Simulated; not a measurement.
## Sb_Ga in GaN (P6_3mc), charge −1

Wanted: the geometry of Sb_Ga at charge −1 in GaN (P6_3mc), and the states that it brings. We take a cell of 72 host atoms with 1 Ga taken out and 1 Sb put in.

Program: an electronic-structure code. Level of theory: plane-wave PAW DFT, r2SCAN; relaxation and single points of a defect supercell at fixed charge in a uniform background. Results are calculated unless marked as measured.

**1. Set-up**

The cell holds 72 atoms: 35 Ga, 36 N and 1 Sb. Cell: a = 9.550 Å, b = 9.550 Å, c = 10.368 Å, α = 90.0°, β = 90.0°, γ = 120.0°. It derives from GaN (space group P6_3mc). Nearest the centre at fractional (0.444, 0.556, 0.500): Sb34 at 0.00 Å, N11 at 1.95 Å, N43 at 1.95 Å, N35 at 1.95 Å, N40 at 1.95 Å, Ga9 at 3.18 Å, Ga13 at 3.18 Å, Ga41 at 3.18 Å. The cell carries charge −1.

As a file:

```xyz
72
Lattice="9.5498 0.0000 0.0000 -4.7749 8.2704 0.0000 0.0000 0.0000 10.3677" Properties=species:S:1:pos:R:3 pbc="T T T"
Ga    1.5916    0.9189    2.5873
Ga    0.0000    1.8379    5.1792
N     1.5916    0.9189    4.5405
N     0.0000    1.8379    1.9486
Ga    1.5916    0.9189    7.7711
Ga    0.0000    1.8379   10.3630
N     1.5916    0.9189    9.7243
N     0.0000    1.8379    7.1324
Ga    0.0000    3.6757    2.5873
Ga   -1.5916    4.5947    5.1792
N     0.0000    3.6757    4.5405
N    -1.5916    4.5947    1.9486
Ga    0.0000    3.6757    7.7711
Ga   -1.5916    4.5947   10.3630
N     0.0000    3.6757    9.7243
N    -1.5916    4.5947    7.1324
Ga   -1.5916    6.4325    2.5873
Ga   -3.1833    7.3515    5.1792
N    -1.5916    6.4325    4.5405
N    -3.1833    7.3515    1.9486
Ga   -1.5916    6.4325    7.7711
Ga   -3.1833    7.3515   10.3630
N    -1.5916    6.4325    9.7243
N    -3.1833    7.3515    7.1324
Ga    4.7749    0.9189    2.5873
Ga    3.1833    1.8379    5.1792
N     4.7749    0.9189    4.5405
N     3.1833    1.8379    1.9486
Ga    4.7749    0.9189    7.7711
Ga    3.1833    1.8379   10.3630
N     4.7749    0.9189    9.7243
N     3.1833    1.8379    7.1324
Ga    3.1833    3.6757    2.5873
Sb    1.5916    4.5947    5.1792
N     3.1833    3.6757    4.5405
N     1.5916    4.5947    1.9486
Ga    3.1833    3.6757    7.7711
Ga    1.5916    4.5947   10.3630
N     3.1833    3.6757    9.7243
N     1.5916    4.5947    7.1324
Ga    1.5916    6.4325    2.5873
Ga    0.0000    7.3515    5.1792
N     1.5916    6.4325    4.5405
N     0.0000    7.3515    1.9486
Ga    1.5916    6.4325    7.7711
Ga    0.0000    7.3515   10.3630
N     1.5916    6.4325    9.7243
N     0.0000    7.3515    7.1324
Ga    7.9582    0.9189    2.5873
Ga    6.3665    1.8379    5.1792
N     7.9582    0.9189    4.5405
N     6.3665    1.8379    1.9486
Ga    7.9582    0.9189    7.7711
Ga    6.3665    1.8379   10.3630
N     7.9582    0.9189    9.7243
N     6.3665    1.8379    7.1324
Ga    6.3665    3.6757    2.5873
Ga    4.7749    4.5947    5.1792
N     6.3665    3.6757    4.5405
N     4.7749    4.5947    1.9486
Ga    6.3665    3.6757    7.7711
Ga    4.7749    4.5947   10.3630
N     6.3665    3.6757    9.7243
N     4.7749    4.5947    7.1324
Ga    4.7749    6.4325    2.5873
Ga    3.1833    7.3515    5.1792
N     4.7749    6.4325    4.5405
N     3.1833    7.3515    1.9486
Ga    4.7749    6.4325    7.7711
Ga    3.1833    7.3515   10.3630
N     4.7749    6.4325    9.7243
N     3.1833    7.3515    7.1324
```

The host's dielectric constants go in as inputs: (5.83, 5.83, 6.02) for the electrons alone, (10.10, 10.10, 11.19) with the ions, computed on the host (DFPT, PBEsol, on the r2SCAN cell), and a cell off the functional's own equilibrium shifts the ionic part.

The cell's shortest repeat is 9.5 Å.

Spin is on, and the cell's moment is fixed at 1 μB.

**2. Relaxing the atoms, r2SCAN**

Each atom starts 0.05 Å or so off its site in a random direction: a symmetric start keeps its symmetry, and would miss off-centre moves and Jahn–Teller distortions. Forces are taken at one point at (¼, ¼, ¼). The cell holds 1 electron more than the neutral one, with a uniform background that keeps it neutral on the whole. The electron count is odd, so at least one spin is unpaired; this run locks the moment at 1 μB.

File qm1_M1.relax/input.yaml:

```yaml
crystal:
  lattice:
    - [3.18327254, 0.0, 0.0]
    - [-1.59163627, 2.75679489, 0.0]
    - [0.0, 0.0, 5.18383161]
  atoms:
    - { symbol: Ga, position: [0.66666667, 0.33333333, 0.49910624] }
    - { symbol: Ga, position: [0.33333333, 0.66666667, 0.99910624] }
    - { symbol: "N", position: [0.66666667, 0.33333333, 0.87589376] }
    - { symbol: "N", position: [0.33333333, 0.66666667, 0.37589376] }
  supercell: [3, 3, 2]
  defects: [{ substitution: { at: 33, symbol: Sb } }]
total_charge: -1
basis:
  ecutwfc: 500
  xc_grid: 2
hamiltonian:
  xc: r2scan
  pseudopotentials: { kind: paw, paw: { folder: soft_1 } }
kpoints:
  mp_grid: { grid: [1, 1, 1], shift: [0.25, 0.25, 0.25] }
magnetization:
  spin_polarized: true
  initial_magnetization: 1
  spin_locking: { lock_magnetization: hard }
scf:
  occupations: { method: fixed }
  max_iter: 60
output:
  forces: true
  charged_corrections: { epsilon: [5.83, 5.83, 6.02], static_epsilon: [10.1, 10.1, 11.19] }
relax:
  f_tol: 0.02
  max_steps: 80
  random_displacement: { amplitude: 0.05, seed: 9490 }
checkpoint:
  write: "../qm1_M1.relax.run"
  compress: false
  write_wavefunctions: true
  write_every: 100000
```

Run with:

```bash
$ dft run input.yaml --threads 4 --pin off --max-ram 15073MiB --backend cpu --events-out ev --progress --plain --runs-dir out
```

Numbers of over 12 decimals in the logs are rounded to 6 here.

Log:

```text
[... repeated set-up lines and file paths are left out, and long positions are rounded to six places ...]
Warning: This run holds its total moment fixed (magnetization.spin_locking.lock_magnetization: hard) and mixes its density by anderson or broyden (scf.mixing.algorithm, typed or taken by auto). [...]
Engine: dft, aarch64-unknown-linux-gnu
Pseudopotentials: kind: paw
Pseudopotential: Ga, paw, valence charge 13, recommended cutoff 500 eV (meta_gga), soft_1/Ga.paw
Pseudopotential: N, paw, valence charge 5, recommended cutoff 500 eV (meta_gga), soft_1/N.paw
Pseudopotential: Sb, paw, valence charge 15, recommended cutoff 500 eV (meta_gga), soft_1/Sb.paw
Functional definition: r2SCAN
  parameter k0 = 0.174
  parameter k1 = 0.065
  parameter a1 = 4.9479
  exchange = r2scan_x(k0 = k0, k1 = k1, a1 = a1)
  correlation = r2scan_c
Crystal: 72 atoms, lattice volume = 818.845 Å³
Basis set: ecut = 500 eV, 20899 PW (Γ), exchange–correlation on 144×144×160 points (8 copies of the dense FFT grid, shifted against one another)
Bands: 398, of which v1, the nominal top of the filled ones, is band 326 counted from 1 (325 counted from 0)
Symmetry: 1 space group operations
k-points: 1
Non-local potential: Ga, projectors of the file, l = 0: 2, l = 1: 2, l = 2: 3, l = 3: 1
Non-local potential: N, projectors of the file, l = 0: 2, l = 1: 2, l = 2: 1
Non-local potential: Sb, projectors of the file, l = 0: 2, l = 1: 2, l = 2: 2, l = 3: 1
PAW form: soft (Blöchl's): semilocal exchange-correlation on the pseudo side does not see the compensation charge
PAW frozen core: Ga, regenerated for the run's functional (the file was generated under x = pbe(κ = 0.804, μ = 0.219515), c = pbe(β = 0.066725))
PAW frozen core: N, regenerated for the run's functional (the file was generated under x = pbe(κ = 0.804, μ = 0.219515), c = pbe(β = 0.066725))
PAW frozen core: Sb, regenerated for the run's functional (the file was generated under x = pbe(κ = 0.804, μ = 0.219515), c = pbe(β = 0.066725))
PAW one-centre angular grid: Ga, 590 points (default); XC on 160 Gauss nodes
PAW one-centre angular grid: N, 302 points (default); XC on 160 Gauss nodes
PAW one-centre angular grid: Sb, 590 points (default); XC on 160 Gauss nodes
Initial density: superposition of atomic densities (chi_scale 0.1, normalization cell, long waves kept (reshape's long-wave potential 0.10 eV rms))
Starting moments: Σ|m| = 1 μB on 72 of 72 sites
Initial wavefunctions: pseudopotential atomic-orbital guess
Functional: x = r2scan, c = r2scan; τ floored in thin density (d = 2e-4 eV/Å³)
SCF iter   1: F=—  HF=-153054.759320 eV  |F-HF|=—  |Δ(HF+E_count)|=         —  Δρ=5.65e-2 (↑5.51e-2 ↓5.65e-2)  dr2=9.26e1  dr2_τ=2.68e0  dr2_m=2.55e-2  M=1.000 μB ∫|m|=1.036 μB  β_m=1.20  ethr=3.10e-3  ⟨swp⟩=4.0  Hψ=2110  notcnv=0  defer=140
preconditioner: auto → Resta (q_TF=auto, 2.626 Å⁻¹)  ε∞=4.4  [insulator: Δε(μ)=0.115 eV  Ē_g=17.982 eV  n_scr=236 (ndim 8)  ℏωp=33.1 eV  f_vac=0.000  ε∞_Penn≈4.4]
spin=Collinear: Resta preconditioning applied to the charge; magnetization (m = ρ↑ − ρ↓) channel mixes plain (no charge-response kernel on spin).
SCF iter   2: F=—  HF=-153040.014219 eV  |F-HF|=—  |Δ(HF+E_count)|=    1.47e1  Δρ=3.54e-2 (↑3.54e-2 ↓3.50e-2)  dr2=3.17e1  dr2_τ=1.36e-1  dr2_m=4.48e-3  M=1.000 μB ∫|m|=1.121 μB  β_m=1.20  ethr=3.10e-3  ⟨swp⟩=2.0  Hψ=1516  notcnv=0  defer=132  κ⁻¹=1.0e0(r=1)
SCF iter   3: F=—  HF=-153037.453325 eV  |F-HF|=—  |Δ(HF+E_count)|=    2.56e0  Δρ=1.68e-2 (↑1.65e-2 ↓1.68e-2)  dr2=4.94e0  dr2_τ=2.93e-2  dr2_m=2.29e-3  M=1.000 μB ∫|m|=1.182 μB  β_m=1.20  ethr=3.10e-3  ⟨swp⟩=3.0  Hψ=1757  notcnv=0  defer=136  κ⁻¹=7.2e-2(r=2)
SCF iter   4: F=—  HF=-153037.536251 eV  |F-HF|=—  |Δ(HF+E_count)|=   8.29e-2  Δρ=9.59e-3 (↑9.59e-3 ↓9.43e-3)  dr2=1.58e0  dr2_τ=1.54e-2  dr2_m=4.87e-4  M=1.000 μB ∫|m|=1.154 μB  β_m=1.20  ethr=7.59e-4  ⟨swp⟩=2.0  Hψ=881  notcnv=0  defer=139  κ⁻¹=9.8e-3(r=3)
SCF iter   5: F=—  HF=-153037.478856 eV  |F-HF|=—  |Δ(HF+E_count)|=   5.74e-2  Δρ=1.99e-3 (↑1.99e-3 ↓1.87e-3)  dr2=9.02e-2  dr2_τ=7.63e-4  dr2_m=7.96e-4  M=1.000 μB ∫|m|=1.132 μB  β_m=1.20  ethr=2.43e-4  ⟨swp⟩=2.0  Hψ=1101  notcnv=0  defer=139  κ⁻¹=4.0e-4(r=4)
SCF iter   6: F=—  HF=-153037.508465 eV  |F-HF|=—  |Δ(HF+E_count)|=   2.96e-2  Δρ=1.63e-3 (↑1.40e-3 ↓1.63e-3)  dr2=3.32e-2  dr2_τ=2.42e-4  dr2_m=3.23e-4  M=1.000 μB ∫|m|=1.154 μB  β_m=1.20  ethr=1.39e-5  ⟨swp⟩=3.0  Hψ=1309  notcnv=0  defer=141  κ⁻¹=1.8e-4(r=5)
SCF iter   7: F=—  HF=-153037.527414 eV  |F-HF|=—  |Δ(HF+E_count)|=   1.89e-2  Δρ=9.12e-4 (↑9.12e-4 ↓8.22e-4)  dr2=1.24e-2  dr2_τ=6.94e-5  dr2_m=4.94e-5  M=1.000 μB ∫|m|=1.149 μB  β_m=1.20  ethr=5.10e-6  ⟨swp⟩=2.5  Hψ=885  notcnv=0  defer=141  κ⁻¹=8.7e-5(r=6)
SCF iter   8: F=—  HF=-153037.533245 eV  |F-HF|=—  |Δ(HF+E_count)|=   5.83e-3  Δρ=1.73e-4 (↑1.73e-4 ↓1.64e-4)  dr2=1.04e-3  dr2_τ=8.04e-6  dr2_m=1.88e-5  M=1.000 μB ∫|m|=1.144 μB  β_m=1.20  ethr=1.90e-6  ⟨swp⟩=2.5  Hψ=1307  notcnv=0  defer=141  κ⁻¹=8.2e-6(r=7)
SCF iter   9: F=—  HF=-153037.533821 eV  |F-HF|=—  |Δ(HF+E_count)|=   5.77e-4  Δρ=1.15e-4 (↑1.15e-4 ↓1.12e-4)  dr2=2.87e-4  dr2_τ=1.72e-6  dr2_m=1.45e-6  M=1.000 μB ∫|m|=1.148 μB  β_m=1.20  ethr=1.60e-7  ⟨swp⟩=2.0  Hψ=1437  notcnv=0  defer=138  κ⁻¹=2.6e-6(r=8)
SCF iter  10: F=—  HF=-153037.534103 eV  |F-HF|=—  |Δ(HF+E_count)|=   2.82e-4  Δρ=4.63e-5 (↑4.63e-5 ↓4.48e-5)  dr2=3.07e-5  dr2_τ=4.05e-7  dr2_m=6.73e-7  M=1.000 μB ∫|m|=1.148 μB  β_m=1.20  ethr=4.41e-8  ⟨swp⟩=2.0  Hψ=1311  notcnv=0  defer=140  κ⁻¹=1.3e-6(r=8)
SCF iter  11: F=—  HF=-153037.534165 eV  |F-HF|=—  |Δ(HF+E_count)|=   6.19e-5  Δρ=2.96e-5 (↑2.88e-5 ↓2.96e-5)  dr2=1.10e-5  dr2_τ=1.02e-7  dr2_m=1.83e-8  M=1.000 μB ∫|m|=1.147 μB  β_m=1.20  ethr=1.54e-9  ⟨swp⟩=4.0  Hψ=2747  notcnv=0  κ⁻¹=1.0e-6(r=8)
SCF iter  12: F=-153037.534193 eV  HF=-153037.534189 eV  |F-HF|=4.29e-6  |Δ(HF+E_count)|=   2.34e-5  Δρ=1.53e-5 (↑1.53e-5 ↓1.48e-5)  dr2=3.51e-6  dr2_τ=2.93e-8  dr2_m=4.32e-8  M=1.000 μB ∫|m|=1.147 μB  ethr=1.54e-9  ⟨swp⟩=3.0  Hψ=2106  notcnv=0
SCF 1 converged in 12 iterations: F = -153037.534193 eV  dr2 = 3.51e-6
  greatest PAW one-centre occupation: 0.996 electrons in one spin orbital (limit 2), on the Sb atom at site 33 (counted from 0), in its partial waves of l = 2
relax step   1: F+E_penalty+E_count = -153037.53419302 eV  Δ(F+E_penalty+E_count) = +0.000e0 eV  max|allowed force component| = 4.852e0 eV/Å  Δτ_max = 0.0000 Å  (12 SCF iters, dr2 threshold 1.00e-5 eV, accepted)
[... the SCF cycles and remarks between the steps are left out from here to the last step ...]
[...]
relax step  12: F+E_penalty+E_count = -153042.26906997 eV  Δ(F+E_penalty+E_count) = +6.702e-2 eV  max|allowed force component| = 1.138e0 eV/Å  Δτ_max = 0.1646 Å  (8 SCF iters, dr2 threshold 2.59e-5 eV, rejected (line search))
relax step  13: F+E_penalty+E_count = -153042.34561005 eV  Δ(F+E_penalty+E_count) = -9.525e-3 eV  max|allowed force component| = 2.585e-1 eV/Å  Δτ_max = 0.0823 Å  (13 SCF iters, accepted)
relax step  14: F+E_penalty+E_count = -153042.35035256 eV  Δ(F+E_penalty+E_count) = -4.743e-3 eV  max|allowed force component| = 2.371e-1 eV/Å  Δτ_max = 0.0422 Å  (6 SCF iters, dr2 threshold 4.55e-5 eV, accepted)
relax step  15: F+E_penalty+E_count = -153042.35549987 eV  Δ(F+E_penalty+E_count) = -5.147e-3 eV  max|allowed force component| = 9.763e-2 eV/Å  Δτ_max = 0.0233 Å  (6 SCF iters, dr2 threshold 4.73e-5 eV, accepted)
relax step  16: F+E_penalty+E_count = -153042.35818052 eV  Δ(F+E_penalty+E_count) = -2.681e-3 eV  max|allowed force component| = 1.992e-2 eV/Å  Δτ_max = 0.0068 Å  (8 SCF iters, dr2 threshold 1.62e-6 eV, accepted)
iter 1 solved again at ethr=1.64e-11 eV; its pass at ethr=3.10e-3 eV (dr2=1.07e-7 eV) is discarded
SCF iter   1: F=—  HF=-153042.358180 eV  |F-HF|=—  |Δ(HF+E_count)|=         —  Δρ=2.10e-6 (↑2.10e-6 ↓1.91e-6)  dr2=1.07e-7  dr2_τ=6.93e-10  dr2_m=1.65e-9  M=1.000 μB ∫|m|=1.166 μB  β_m=1.20  ethr=1.64e-11  ⟨swp⟩=1.0  Hψ=2020  notcnv=0  defer=130
SCF iter   2: F=-153042.358181 eV  HF=-153042.358180 eV  |F-HF|=9.24e-8  |Δ(HF+E_count)|=   9.73e-8  Δρ=1.50e-6 (↑1.49e-6 ↓1.50e-6)  dr2=6.32e-8  dr2_τ=3.30e-10  dr2_m=1.04e-10  M=1.000 μB ∫|m|=1.166 μB  ethr=1.54e-11  ⟨swp⟩=2.0  Hψ=2111  notcnv=0
SCF 17 converged in 2 iterations: F = -153042.358181 eV  dr2 = 6.32e-8
relax step  17: F+E_penalty+E_count = -153042.35818054 eV  Δ(F+E_penalty+E_count) = -2.267e-8 eV  max|allowed force component| = 1.993e-2 eV/Å  Δτ_max = 0.0000 Å  (2 SCF iters, accepted)
NSCF: frozen V_eff on 1 k-points
the band table was solved once a step of the walk had ended and its energy, with any forces and stress, was formed, with the checks that follow a solve (2960 applications of the Hamiltonian). They found nothing against the state; [...]
iter 1 solved again at ethr=9.69e-12 eV; its pass at ethr=3.10e-3 eV (dr2=6.31e-8 eV) is discarded
SCF iter   1: F=—  HF=-153042.358180 eV  |F-HF|=—  |Δ(HF+E_count)|=         —  Δρ=1.50e-6 (↑1.49e-6 ↓1.50e-6)  dr2=6.31e-8  dr2_τ=3.30e-10  dr2_m=1.04e-10  M=1.000 μB ∫|m|=1.166 μB  β_m=1.20  ethr=9.69e-12  ⟨swp⟩=1.0  Hψ=2210  notcnv=0
SCF iter   2: F=-153042.358181 eV  HF=-153042.358181 eV  |F-HF|=5.17e-8  |Δ(HF+E_count)|=   5.31e-8  Δρ=1.18e-6 (↑1.18e-6 ↓1.17e-6)  dr2=3.89e-8  dr2_τ=1.82e-10  dr2_m=7.71e-12  M=1.000 μB ∫|m|=1.166 μB  ethr=9.69e-12  ⟨swp⟩=3.0  Hψ=1674  notcnv=0
SCF 18 converged in 2 iterations: F = -153042.358181 eV  dr2 = 3.89e-8
NSCF: frozen V_eff on 1 k-points
the band table was solved once a step of the walk had ended and its energy, with any forces and stress, was formed, with the checks that follow a solve (2248 applications of the Hamiltonian). They found nothing against the state; [...]
SCF converged after 2 iterations
Stability not checked: this state was not tested for a lower state beside it, because the mixer in use, unlike msr1, does not test its closes by its own steps (another_mixer; see scf.mixing.algorithm and scf.lower_state_search)
Magnetization: 1.0000 μB (326.0000 up, 325.0000 down)
Absolute magnetization: 1.1669 μB (∫|ρ↑−ρ↓|, with the PAW one-centre terms)
Spin contamination: 0.0070 ħ² per cell (⟨S²⟩ above its minimum at these occupations)
Per-site moments (μB) at R_I (Å): [(0.00042461, 0.797455), (0.00116706, 0.805653), (0.00644349, 0.800067), [... 69 left out ...]
Free energy (F): -153042.358181 eV
Harris-Foulkes:  -153042.358181 eV  (|F-HF|=5.17e-8)
Internal energy: -153042.358181 eV  (E = F + TS)
E sigma→0 (E₀):  -153042.358181 eV
Fermi energy:    12.661822 (↑ 12.661822, ↓ 11.153802) eV
--- Per-component energies (eV) ---
  E_band       = -545.767465
  E_kinetic    = 8741.400722
  E_local      = -50943.370900  (includes V_loc(G=0)·N_el)
  E_nonlocal   = -1426.784683
  E_hartree    = 32061.877903
  E_xc         = -4222.857652
  E_vxc        = -5105.320294  (∫ρ·V_xc dr)
  E_paw        = -79647.274583  (= ΣΔE_a)
  E_vpaw       = -16214.263550  (= ΣTr[D̂ρ^β])
  E_aug_tail   = 0.000928  (compensation charges beyond the density's cutoff)
  E_vtau       = 278.813430  (kinetic-family band-sum trace: ∫τ·v_τ [+ j·A + Jᵃ·Aᵃ] dr)
  E_ewald      = -57581.934353
  E_core_change = -23.415563  (= ΣΔE_core)
  E_smearing   = -0.000000  (= −TS)
  E_closure    = 0.000000  (closes the sum)
  E_deformation_potential = -18.278391  (in the stress; not in F)
  Σ components = -153042.358181   (vs F -153042.358181, Δ=0.00e0)
--- Forces (eV/Å), atoms counted from 1 ---
  atom   1  Ga    -0.00016349    -0.00378314    -0.01317020
  atom   2  Ga    -0.00598545    -0.00927131     0.00084100
  [... 6 atoms left out ...]
  atom   9  Ga    -0.00727166    -0.00423086    -0.01724074
  [... 1 atom left out ...]
  atom  11  N     -0.00236875     0.00657118     0.00777958
  [... 1 atom left out ...]
  atom  13  Ga    -0.00644298    -0.00462916     0.00407156
  [... 19 atoms left out ...]
  atom  33  Ga     0.00459710    -0.00231011    -0.01547753
  atom  34  Sb     0.01647121    -0.00116131    -0.01993810
  atom  35  N     -0.00514795    -0.00358648     0.01773849
  [... 4 atoms left out ...]
  atom  40  N      0.00231676     0.00563333    -0.00027924
  atom  41  Ga    -0.00276307     0.00378936    -0.00631846
  [... 1 atom left out ...]
  atom  43  N     -0.01636518    -0.01161858    -0.00133204
  [... 1 atom left out ...]
  atom  45  Ga    -0.00198855     0.00796397     0.00024420
  [... 27 atoms left out ...]
  max |Σ_I F_I| component: 1.64e-3 eV/Å
--- Charged-cell corrections in eV (Makov–Payne, q = -1.000 e, ε = [10.100, 10.100, 11.190]) ---
  F (periodic)     = -153042.358181  (uncorrected; the corrections below are reported, never added to it)
  E_corr1          = +0.209877  (monopole, q²α_M/2ε̄L, of the cell on which ε is isotropic)
  F Makov-Payne    = -153042.148304  (F + E_corr1; no measured alignment; for a localised charge, not one spread in a band: unchecked)
  no potential alignment in this run, which stands beside a crystal: run the host's input off dft write-host-input, and read the two finished runs by dft place-levels (neither reads a slab, a wire or a sheet, whose cell leaves a vacuum)
--- Band table (eV) ---
  k-point 0 ↑: bands = ["-18.7237", "-18.6847", "-18.6301", "-18.6036", [... 390 left out ...] "18.9226", "18.9775", "19.0508", "19.1017"]
  k-point 0 ↓: bands = ["-18.7181", "-18.6795", "-18.5728", "-18.5467", [... 390 left out ...] "18.9417", "19.0014", "19.0849", "19.1386"]
--- Relaxed structure (17 steps of the walk, 14 accepted, 0 SCFs on fresh bases) ---
  F+E_penalty+E_count = -153042.35818054 eV   max|allowed force component| = 1.993e-2 eV/Å
  atoms:
    - { symbol: Ga, position: [0.221628, 0.110697, 0.248999] }
    - { symbol: Ga, position: [0.114756, 0.227972, 0.497997] }
    [... 6 atoms left out ...]
    - { symbol: Ga, position: [0.223231, 0.446450, 0.237894] }
    [... 1 atom left out ...]
    - { symbol: N, position: [0.212690, 0.444253, 0.422868] }
    [... 1 atom left out ...]
    - { symbol: Ga, position: [0.216936, 0.440642, 0.757851] }
    [... 19 atoms left out ...]
    - { symbol: Ga, position: [0.555574, 0.444349, 0.235064] }
    - { symbol: Sb, position: [0.453573, 0.547358, 0.517533] }
    - { symbol: N, position: [0.565242, 0.434388, 0.420182] }
    [... 4 atoms left out ...]
    - { symbol: N, position: [0.444519, 0.555395, 0.768778] }
    - { symbol: Ga, position: [0.553695, 0.776836, 0.237751] }
    [... 1 atom left out ...]
    - { symbol: N, position: [0.556007, 0.787574, 0.422871] }
    [... 1 atom left out ...]
    - { symbol: Ga, position: [0.559611, 0.783090, 0.757948] }
    [... 27 atoms left out ...]
```

Elapsed: 20 min, on 4 threads of Arm Neoverse V1, shared host; peak memory 5 GiB; 80 min of CPU time.

Relaxation path:

```tsv
step	energy less that of the first step (eV)	largest force component (eV/Å)
1	0.0000	4.8519
2	-2.8668	2.8056
3	-4.1893	1.2380
4	-4.5949	0.4801
5	-4.4968	1.0018
6	-4.7266	0.3839
7	-4.7262	0.7493
8	-4.7553	0.1012
9	-4.7606	0.1823
10	-4.7740	0.2362
11	-4.8019	0.1950
12	-4.7349	1.1375
13	-4.8114	0.2585
14	-4.8162	0.2371
15	-4.8213	0.0976
16	-4.8240	0.0199
17	-4.8240	0.0199
```

Relaxation steps 5, 7, 12 were tried and not accepted.

The atoms that moved most (Å, from the sites as typed, ahead of the random displacement, the mean shift of all atoms taken out):

```tsv
atom	dx	dy	dz	length
N40	0.002	-0.002	0.842	0.842
N35	0.141	-0.084	-0.180	0.244
Sb34	0.126	-0.069	0.190	0.238
Ga38	-0.011	0.006	-0.233	0.233
N43	-0.042	0.080	-0.153	0.177
N11	-0.090	-0.002	-0.153	0.177
N15	-0.110	-0.052	0.092	0.153
N47	-0.009	0.121	0.093	0.153
```

The largest force component ends at 0.0199 eV/Å, within the tolerance of 0.02 eV/Å. The energy fell by 4.82 eV, counted from the randomly displaced start.

Neighbours of Sb34 at the end:

```tsv
atom	distance (Å)
N35	2.114
N43	2.222
N11	2.227
N40	2.609
Ga37	3.058
Ga58	3.071
Ga26	3.080
Ga66	3.147
Ga2	3.153
Ga45	3.166
Ga13	3.170
```

(Continued in part 2 of 2.)

[Logs are printed without paths, hosts, clocks, repeated set-up lines and the standing remarks that a program may print on its own settings, such as how far it seeks lower states.]

[Hosts, paths, dates, database ids (printed as entryN), source tags and the programs' standing remarks are cut or masked in the printed files.]

[A defect's name tells the site on which it was built; relaxed atoms can leave that site.]

[For some hosts the program warned that the k-mesh of the response run may be too coarse for force constants and the static dielectric constant; such warnings are not shown here.]
